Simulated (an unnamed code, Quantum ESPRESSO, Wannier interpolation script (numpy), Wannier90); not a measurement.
# ZnAg: intrinsic spin Hall effect

Aim: the intrinsic spin Hall conductivity of ZnAg and its change with filling.

Main program and level: unnamed code; PBE, plane waves, spinors with spin–orbit coupling; Wannier interpolation.

## (1) The structure

Symmetry: Cm, No. 8, monoclinic system. Conventional cell: a = 4.975 Å, b = 2.873 Å, c = 4.418 Å, α = 90.00°, β = 90.38°, γ = 90.00°. Zn has 6 Ag at 2.75 to 2.77 Å and 6 Zn at 2.87 Å nearest. Nearest to Ag lie 6 Zn at 2.75 to 2.77 Å and 6 Ag at 2.87 Å. Farther neighbours are not listed.

Structure file:

```cif
data_structure
_symmetry_space_group_name_H-M 'Cm'
_symmetry_Int_Tables_number 8
_cell_length_a 4.9747
_cell_length_b 2.8727
_cell_length_c 4.4176
_cell_angle_alpha 90.000
_cell_angle_beta 90.377
_cell_angle_gamma 90.000
_cell_volume 63.13
loop_
_atom_site_label
_atom_site_type_symbol
_atom_site_symmetry_multiplicity
_atom_site_Wyckoff_symbol
_atom_site_fract_x
_atom_site_fract_y
_atom_site_fract_z
_atom_site_occupancy
Zn1 Zn 2 a 0.33332 0.00000 0.25000 1
Ag1 Ag 2 a 0.66667 0.00000 0.75000 1
```

The cell is taken from the Materials Project. The cell comes from a database of computed structures and need not be a phase that has been made.

## (2) Self-consistent run

Without spin–orbit coupling the spin Hall conductivity of a non-magnetic crystal vanishes, so the run uses two-component states. It also sets the energy scale for the windows of the Wannier step. A path through the zone is solved too, as a test for the model.

File input.yaml:

```yaml
crystal:
  lattice:
    - [2.4873260551, -1.4363366924, 0.0]
    - [2.4873260551, 1.4363366924, 0.0]
    - [-0.0290379432, 0.0, 4.4175516368]
  atoms:
    - { symbol: Zn, position: [0.33332127, 0.33332127, 0.24999943] }
    - { symbol: Ag, position: [0.66667473, 0.66667473, 0.75000157] }
kpoints:
  mp_grid: { grid: [8, 8, 5] }
  band_path:
    path:
      - [0.0, 0.0, 0.0]
      - [-0.3333692405, 0.3333692405, 0.0]
      - [-0.6666307595, -0.3333692405, 0.0]
      - [-0.5, -0.5, 0.0]
      - [0.0, 0.0, 0.0]
      - [-0.5, -0.5, 0.5]
    npoints: 15
scf:
  occupations: { method: fermi_dirac, width: 0.05 }
  n_extra_bands: 15
  max_iter: 120
hamiltonian:
  xc: pbe
magnetization:
  noncollinear: true
  spin_orbit: true
output:
  write_bands: true
  eigenvalues: true
checkpoint:
  write: ck
```

The run is started by

```sh
dft run input.yaml --threads 2 --pin off --max-ram 6144MiB --backend cpu --events-out ev --progress --plain --runs-dir out
```

Numbers of over 12 decimals in the logs are rounded to 6 here.

What it wrote:

```text
scf.n_extra_bands = 15 over 31 filled bands (N_el = 31.0): the run solves 46 bands
Engine: dft, aarch64-unknown-linux-gnu
Pseudopotentials: kind: paw_fr
Pseudopotential: Zn, paw_fr, valence charge 12, recommended cutoff 420 eV (normal), Zn.paw#standard-fr
Pseudopotential: Ag, paw_fr, valence charge 19, recommended cutoff 420 eV (normal), Ag.paw#standard-fr
Functional definition: PBE
  parameter kappa = 0.804
  parameter beta = 0.066725
  exchange = pbe_x(kappa = kappa, mu = beta*pi^2/3)
  correlation = pbe_c(beta = beta)
non-collinear run that drives no moment, with spin-orbit: no starting moment large enough to seed its density (crystal.atoms[].spin), no starting occupations that ask for one, no magnetisation constraint and no magnetic field, so the semilocal B_xc is pinned to zero
Crystal: 2 atoms, lattice volume = 31.565 Å³
Basis set: ecut = 420 eV, 621 PW (Γ)
Bands: 46, of which v1, the nominal top of the filled ones, is band 31 counted from 1 (30 counted from 0)
Symmetry: 2 space group operations + 2 with time reversal
Magnetic group: BNS 8.33 (UNI 40), of the structure as read, at distance tolerance 3.2e-5 Å
k-points: 93 of 320 (time reversal used)
Projection manifold: j_resolved (fully-relativistic pseudo-atomic orbitals)
Non-local potential: Zn, projectors of the file, l = 0: 2, l = 1: 4, l = 2: 6, l = 3: 2
Non-local potential: Ag, projectors of the file, l = 0: 3, l = 1: 4, l = 2: 4, l = 3: 2
PAW form: soft (Blöchl's): semilocal exchange-correlation on the pseudo side does not see the compensation charge
PAW one-centre angular grid: Zn, 590 points (default); XC on 64 Gauss nodes
PAW one-centre angular grid: Ag, 590 points (default); XC on 96 Gauss nodes
Initial density: superposition of atomic densities (chi_scale 0.1, normalization cell, long waves kept (reshape's long-wave potential 0.00 eV rms))
Initial wavefunctions: pseudopotential atomic-orbital guess
Functional: x = pbe(κ = 0.804, μ = 0.219515), c = pbe(β = 0.066725)
SCF iter   1: F=—  HF=-10912.854651 eV  |F-HF|=—  |Δ(HF+E_count)|=         —  Δρ=9.62e-2  dr2=3.72e0  dr2_m=0.00e0 (ungated)  ethr=3.10e-3  |M|=0.00e0 ∫|m|=0.00e0 μB  |m|>n=0.0e0 m-floor=0.0e0 τ_xc=0.0e0  β_m=0.30  ⟨swp⟩=6.6  Hψ=20743  notcnv=0  defer=350
preconditioner: auto → none  [metal: Δε(μ)=0.108 eV  Ē_g=15.485 eV  σ=0.050 eV  W_gap=0.48  n_scr=8 (ndim 8)  ℏωp=31.7 eV  f_vac=0.000  D(μ)=0.62/eV (n_scr^D=2)  sad-step TF]
SCF iter   2: F=—  HF=-10912.266536 eV  |F-HF|=—  |Δ(HF+E_count)|=   5.88e-1  Δρ=4.82e-2  dr2=1.05e0  dr2_m=0.00e0 (ungated)  ethr=3.10e-3  |M|=0.00e0 ∫|m|=0.00e0 μB  |m|>n=0.0e0 m-floor=0.0e0 τ_xc=0.0e0  β_m=0.44  ⟨swp⟩=2.2  Hψ=6628  notcnv=0  defer=766
SCF iter   3: F=—  HF=-10912.026686 eV  |F-HF|=—  |Δ(HF+E_count)|=   2.40e-1  Δρ=1.37e-2  dr2=2.43e-2  dr2_m=0.00e0 (ungated)  ethr=3.10e-3  |M|=0.00e0 ∫|m|=0.00e0 μB  |m|>n=0.0e0 m-floor=0.0e0 τ_xc=0.0e0  β_m=0.55  ⟨swp⟩=2.2  Hψ=5906  notcnv=0  defer=766
SCF iter   4: F=—  HF=-10912.029768 eV  |F-HF|=—  |Δ(HF+E_count)|=   3.08e-3  Δρ=6.19e-3  dr2=8.54e-3  dr2_m=0.00e0 (ungated)  ethr=7.85e-5  |M|=0.00e0 ∫|m|=0.00e0 μB  |m|>n=0.0e0 m-floor=0.0e0 τ_xc=0.0e0  β_m=0.50  ⟨swp⟩=2.0  Hψ=8342  notcnv=0  defer=772
SCF iter   5: F=—  HF=-10912.027551 eV  |F-HF|=—  |Δ(HF+E_count)|=   2.22e-3  Δρ=1.90e-3  dr2=8.36e-4  dr2_m=0.00e0 (ungated)  ethr=2.75e-5  |M|=0.00e0 ∫|m|=0.00e0 μB  |m|>n=0.0e0 m-floor=0.0e0 τ_xc=0.0e0  β_m=0.44  ⟨swp⟩=2.0  Hψ=6262  notcnv=0  defer=772
SCF iter   6: F=—  HF=-10912.027395 eV  |F-HF|=—  |Δ(HF+E_count)|=   1.56e-4  Δρ=5.00e-4  dr2=5.47e-5  dr2_m=0.00e0 (ungated)  ethr=2.70e-6  |M|=0.00e0 ∫|m|=0.00e0 μB  |m|>n=0.0e0 m-floor=0.0e0 τ_xc=0.0e0  β_m=0.68  ⟨swp⟩=2.0  Hψ=5781  notcnv=0  defer=770
SCF iter   7: F=—  HF=-10912.027427 eV  |F-HF|=—  |Δ(HF+E_count)|=   3.14e-5  Δρ=8.33e-5  dr2=2.40e-6  dr2_m=0.00e0 (ungated)  ethr=1.76e-7  |M|=0.00e0 ∫|m|=0.00e0 μB  |m|>n=0.0e0 m-floor=0.0e0 τ_xc=0.0e0  β_m=0.71  ⟨swp⟩=2.1  Hψ=6385  notcnv=0  defer=770
SCF iter   8: F=-10912.027426 eV  HF=-10912.027427 eV  |F-HF|=6.19e-8  |Δ(HF+E_count)|=   2.39e-7  Δρ=1.42e-5  dr2=8.45e-8  dr2_m=0.00e0 (ungated)  ethr=3.23e-10  |M|=0.00e0 ∫|m|=0.00e0 μB  |m|>n=0.0e0 m-floor=0.0e0 τ_xc=0.0e0  ⟨swp⟩=7.2  Hψ=18508  notcnv=0
SCF 1 converged in 8 iterations: F = -10912.027426 eV  dr2 = 8.45e-8
  greatest PAW one-centre occupation: 1.000 electrons in one spin orbital (limit 2), on the Ag atom at site 1 (counted from 0), in its partial waves of l = 0
NSCF: frozen V_eff on 76 k-points
SCF converged after 8 iterations
Magnetization: |M| = 0.0000 μB,  M = (+0.0000, +0.0000, +0.0000) μB
Absolute magnetization: 0.0000 μB (∫|m|)
  site 0: m = (+0.0000, +0.0000, +0.0000) μB, |m| = 0.0000 μB  (R = 1.14 Å)
  site 1: m = (+0.0000, +0.0000, +0.0000) μB, |m| = 0.0000 μB  (R = 1.14 Å)
Free energy (F): -10912.027426 eV
Harris-Foulkes:  -10912.027427 eV  (|F-HF|=6.19e-8)
Internal energy: -10912.016630 eV  (E = F + TS)
E sigma→0 (E₀):  -10912.022028 eV
Entropy (-TS):   -0.010796 eV (-5.398 meV/atom)
Fermi energy:    15.034913 eV
--- Per-component energies (eV) ---
  E_band       = -194.359650
  E_kinetic    = 658.332321
  E_local      = -3830.002108  (includes V_loc(G=0)·N_el)
  E_nonlocal   = 688.940237
  E_hartree    = 1689.453167
  E_xc         = -323.035237
  E_vxc        = -288.169103  (∫ρ·V_xc dr)
  E_paw        = -5728.283795  (= ΣΔE_a)
  E_vpaw       = -802.370407  (= ΣTr[D̂ρ^β])
  E_aug_tail   = -0.000052  (compensation charges beyond the density's cutoff)
  E_ewald      = -4067.421164
  E_smearing   = -0.010796  (= −TS)
  E_closure    = 0.000000  (closes the sum)
  Σ components = -10912.027426   (vs F -10912.027426, Δ=0.00e0)
--- Band table (eV; the first three rows and the last of 93) ---
  k-point 0: bands = [... 27 lower, 10.6928, 10.9513, 10.9513, 13.5054, 13.5054, 17.0263, 17.0263, 29.5426, ... 11 higher]
  k-point 1: bands = [... 27 lower, 10.6744, 10.9319, 10.9529, 11.7746, 11.7747, 19.3804, 19.3804, 29.6531, ... 11 higher]
  k-point 2: bands = [... 27 lower, 10.0967, 10.7147, 10.7148, 10.9190, 10.9325, 23.2661, 23.2661, 27.8183, ... 11 higher]
  k-point 92: bands = [... 27 lower, 11.5846, 13.4461, 13.4567, 14.2284, 14.2311, 16.5708, 16.5799, 18.3519, ... 11 higher]
```

Elapsed: 24 s, on 2 threads of Arm Neoverse V2, shared host; peak memory 0.57 GiB; 47 s of CPU time.

Numbers from this step:

- Fermi energy: 15.03 eV

The run, held to time reversal, converged; its Fermi energy lies at 15.03 eV on this program's zero.

## (3) Overlaps and projections

The dense sums are done on a tight-binding model made from this coarse mesh. The frozen window covers the Fermi energy, where the model has to be best; the outer window reaches high to give the trial orbitals states to project on.

Trial orbitals: Zn 4s, Zn 4p, Zn 3d, Ag 5s, Ag 5p and Ag 4d (36 spinor functions). The windows are counted from the Fermi energy of the run before: outer to 39.5 eV above it, frozen to 3.0 eV.

input.yaml, the sections that differ from step 2:

```yaml
kpoints:
  mp_grid: { grid: [8, 8, 5] }
checkpoint:
  read: ck
output:
  wannier:
    kmesh: [6, 6, 3]
    projections:
      - { species: Zn, l: s, shell: 4 }
      - { species: Zn, l: p, shell: 4 }
      - { species: Zn, l: d, shell: 3 }
      - { species: Ag, l: s, shell: 5 }
      - { species: Ag, l: p, shell: 5 }
      - { species: Ag, l: d, shell: 4 }
    seedname: w
    disentanglement: { window: [5.33, 54.58], frozen_window: [5.33, 18.03] }
# crystal, scf, hamiltonian, magnetization: as in step 2
```

What it wrote:

```text
Zn: the file doesn't list 4p, so it is added from the neutral free atom; the dataset's partial waves leave at most 2.0e-4 of an orbital's norm unspanned inside its sphere
Ag: the file doesn't list 5p, so it is added from the neutral free atom; the dataset's partial waves leave at most 1.1e-2 of an orbital's norm unspanned inside its sphere
[...]
Crystal: 2 atoms, lattice volume = 31.565 Å³
Basis set: ecut = 420 eV, 621 PW (Γ)
Bands: 46, of which v1, the nominal top of the filled ones, is band 31 counted from 1 (30 counted from 0)
Symmetry: 2 space group operations + 2 with time reversal
[...]
k-points: 93 of 320 (time reversal used)
Projection manifold: j_resolved (fully-relativistic pseudo-atomic orbitals)
[...]
Stability of the state it starts from, as read at its close in the noncollinear treatment: not read negative (Ritz values of 1 − χ₀K, real part plus size of imaginary part, from 0.98 to 1.2, by its mixing steps under the symmetry group of the SCF that read it)
[...]
iter 1 solved again at ethr=3.14e-6 eV; its pass at ethr=3.10e-3 eV (dr2=9.74e-4 eV) is discarded
SCF iter   1: F=—  HF=-10912.027431 eV  |F-HF|=—  |Δ(HF+E_count)|=         —  Δρ=1.42e-5  dr2=8.51e-8  dr2_m=0.00e0 (ungated)  ethr=3.14e-6  |M|=0.00e0 ∫|m|=0.00e0 μB  |m|>n=0.0e0 m-floor=0.0e0 τ_xc=0.0e0  β_m=0.30  ⟨swp⟩=3.2  Hψ=29625  notcnv=0
eigensolver tolerance schedule: the retry pair's looser diagonalisation over-reported the residual by 11441.37 of it (diagonalisation noise at an unbounded share of the residual, at the tolerance the schedule requests for it); recorded, not acted on — ethr = c·dr2/N_el stays at c = 1.0e-1
[...]
SCF iter   2: F=—  HF=-10912.027427 eV  |F-HF|=—  |Δ(HF+E_count)|=   4.87e-6  Δρ=7.43e-6  dr2=8.30e-9  dr2_m=0.00e0 (ungated)  ethr=2.75e-10  |M|=0.00e0 ∫|m|=0.00e0 μB  |m|>n=0.0e0 m-floor=0.0e0 τ_xc=0.0e0  β_m=0.32  ⟨swp⟩=6.1  Hψ=16052  notcnv=0
SCF iter   3: F=-10912.027427 eV  HF=-10912.027427 eV  |F-HF|=1.81e-9  |Δ(HF+E_count)|=   1.59e-9  Δρ=4.88e-6  dr2=2.95e-9  dr2_m=0.00e0 (ungated)  ethr=2.68e-11  |M|=0.00e0 ∫|m|=0.00e0 μB  |m|>n=0.0e0 m-floor=0.0e0 τ_xc=0.0e0  ⟨swp⟩=1.0  Hψ=11186  notcnv=0
SCF 1 converged in 3 iterations: F = -10912.027427 eV  dr2 = 2.95e-9
[...]
NSCF: frozen V_eff on 36 k-points
the Wannier pass solved 36 of the 108 points of its mesh, and has the states at the others by symmetry: states obtained by the crystal's operations at points that were solved too leave a residual of 4.14e-13 eV (read by the count's bands and the next), within 1.67e-5 eV
[...]
SCF converged after 3 iterations
Magnetization: |M| = 0.0000 μB,  M = (+0.0000, +0.0000, +0.0000) μB
Absolute magnetization: 0.0000 μB (∫|m|)
  site 0: m = (+0.0000, +0.0000, +0.0000) μB, |m| = 0.0000 μB  (R = 1.14 Å)
  site 1: m = (+0.0000, +0.0000, +0.0000) μB, |m| = 0.0000 μB  (R = 1.14 Å)
Free energy (F): -10912.027427 eV
[...]
Internal energy: -10912.016630 eV  (E = F + TS)
E sigma→0 (E₀):  -10912.022028 eV
Entropy (-TS):   -0.010796 eV (-5.398 meV/atom)
Fermi energy:    15.034901 eV
[...]
--- Band table (eV; the first three rows and the last of 93) ---
  k-point 0: bands = [... 27 lower, 10.6927, 10.9512, 10.9512, 13.5054, 13.5054, 17.0263, 17.0263, 29.5426, ... 11 higher]
  k-point 1: bands = [... 27 lower, 10.6743, 10.9318, 10.9528, 11.7746, 11.7747, 19.3804, 19.3804, 29.6532, ... 11 higher]
  k-point 2: bands = [... 27 lower, 10.0966, 10.7146, 10.7147, 10.9189, 10.9324, 23.2661, 23.2661, 27.8183, ... 11 higher]
  k-point 92: bands = [... 27 lower, 11.5845, 13.4461, 13.4567, 14.2284, 14.2311, 16.5708, 16.5799, 18.3518, ... 11 higher]
```

The job ended after 63 s (2 threads; peak memory 0.9 GiB; 2 min of CPU time).

The run wrote the overlaps, projections and energies for the next step.

## (4) Sums over the zone

Now the model is summed over the zone. Several meshes show the convergence; the finer ones use the symmetry of the state to skip equivalent points.

A script picks the subspace from the projections, lowers the spread by a short descent, and takes spin and orbital operators from the orthonormalised projections. Pairs of states closer than 0.02 eV are damped in the spin and orbital sums (the key broadening serves the optics alone). Meshes are rounded to multiples of the Wannier mesh, and the results are averaged over the point group, which imposes its zeros and equalities. The tops of the windows are set anew from the energies on the Wannier mesh. 

File berry.in:

```
seed = w
model = projections
fermi_energy = 15.03491
temperature = 300
threads = 2
electrons = 23
meshes = 12 12 6  30 30 15  42 42 21
reduce_mesh = true
outer_window = 5.33 53.36
frozen_window = 5.33 18.03
subspace_iterations = 15
spread_steps = 150
start = atomic
broadening = 0.1
plane = -0.0 -0.5 -0.5  0 1 0  0 0 1
plane_points = 61
node_window = 0.2
node_mesh = 14
bands_file = bands.tsv
path = 0 0 0  -0.33336924 0.33336924 0  -0.66663076 -0.33336924 -0  -0.5 -0.5 -0  0 0 0  -0.5 -0.5 0.5
check_window = 1.5
```

The run is started by

```sh
python berry.py berry.in
```

What it wrote:

```text
Wannier interpolation of Berry-phase quantities

 bands 82, functions 36, k-points 108 (6 6 3), neighbours 10
 states in the outer window: 62 to 72; frozen: 24 to 26
 subspace: Omega_I = 22.1548 A^2 after 15 iterations; least singular value of the projections 9.38e-02; spread descent 150 steps; share on the trial orbitals 0.9921
 total spread 29.0629 A^2
   n      centre (A)                     spread (A^2)
   1    2.1943    0.2094    1.0098     0.9168
   2    2.1094    0.3915    1.0188     0.9629
   3    1.7313    0.0850    1.6307     0.8569
   4    1.6981    0.1027    1.5849     0.8100
   5    0.9821    0.0249    1.1300     0.9421
   6    0.9814    0.0414    1.1328     0.9537
[...]
sums are averaged over 4 operations of the point group (2 with time reversal)
 Fermi level of the model for 23 electrons at 300 K: 14.7911 eV (-244 meV from the typed one)

 bands on the path within 1.5 eV of the Fermi level: miss against the run's own, r.m.s. 64.5 meV, largest 142 meV (358 levels)
 model ready after 36 s

 anomalous Hall conductivity at the Fermi level (S/cm)
   mesh            T = 0: yz          zx          xy    |  T: yz          zx          xy       seconds   points summed
   12   12    6          0.0         0.0         0.0  |         0.0         0.0         0.0       1.4       864
   30   30   15          0.0         0.0         0.0  |         0.0         0.0         0.0       6.1      4212
   42   42   21          0.0         0.0         0.0  |         0.0         0.0         0.0      14.9     10800
 mesh 12 12 6: spin Hall z:xy x:yz y:zx      85.1     -11.7     -16.7; orbital    -628.4    -462.3     732.1; Nernst   0.000   0.000   0.000
 mesh 30 30 15: spin Hall z:xy x:yz y:zx      14.4       9.9      11.4; orbital    -542.0    -476.5     340.0; Nernst   0.000   0.000   0.000
 mesh 42 42 21: spin Hall z:xy x:yz y:zx     119.4      43.1      -8.1; orbital    -620.5    -494.9     846.5; Nernst   0.000   0.000   0.000
 largest part removed by the averaging on the shifted mesh 12 12 6 (noise of model and mesh): ahc 161, shc 62, ohc 984

 at the Fermi level, T = 300 K: states below 22.994, density of states 0.662 /eV a cell
[...]
plasma energies xx yy zz (eV):    9.349    9.398    9.414
[...]
spin Hall conductivity ((hbar/e) S/cm); rows current, columns field
   x         0.0       28.4        0.0
            70.5        0.0       43.1
             0.0      -28.0        0.0
   y        -5.1        0.0      -50.1
             0.0       -0.2        0.0
            -8.1        0.0        6.0
   z         0.0      119.4        0.0
          -112.2        0.0       -8.3
             0.0        8.1        0.0
 orbital (atom-centred) Hall conductivity ((hbar/e) S/cm); rows current, columns field
   x         0.0      -12.8        0.0
            -2.0        0.0     -494.9
             0.0     -772.3        0.0
   y        18.0        0.0      483.1
             0.0        5.0        0.0
           846.5        0.0       12.3
   z         0.0     -620.5        0.0
           611.5        0.0        3.9
             0.0       34.4        0.0
 Berry curvature dipole D_ab:   0.0000  -0.2385   0.0000  -0.1034   0.0000  -0.6367   0.0000  -0.0343   0.0000

[...]
curvature map on 61 x 61 points: largest |Omega| x y z (A^2)        3.4        1.9        0.1

 touching points of neighbouring bands within 0.2 eV: 3 found (2 s; the search isn't exhaustive)
    k (fractional)              lower band  E-EF (eV)  Chern number
  -0.4298   0.0715  -0.0270       23       0.007 line or unresolved
   0.3201   0.0147   0.1930       23       0.056 line or unresolved
  -0.3176  -0.0142  -0.2041       23      -0.120 line or unresolved

 done after 68 s
```

The job ended after 68 s (2 threads; peak memory 0.59 GiB; 93 s of CPU time).

The model misses the run's bands near the Fermi energy by more than 50 meV r.m.s. or 400 meV, so its sums are not taken as properties.

This step gave:

```
least singular value of the projections            : 0.09384
miss along the path near the Fermi energy, r.m.s.  : 0.06449 eV
miss along the path near the Fermi energy, largest : 0.1419 eV
```

(Part 1 of 2 ends here.)

[Logs and program files are shortened in this print: banners, set-up blocks, solver, clock and traceback lines can be left out without a mark of their own.]

[Logs are printed without paths, hosts, clocks, repeated set-up lines and the standing remarks that a program may print on its own settings, such as how far it seeks lower states.]

[Hosts, paths, dates, database ids (printed as entryN), source tags and the programs' standing remarks are cut or masked in the printed files.]

[Where a cell is said to come from a database of computed structures, the database is the Materials Project.]

[Lattice constants of own cells that a recipe calls measured were typed without a cited source.]

[This study's Quantum ESPRESSO runs used version 7.5.]
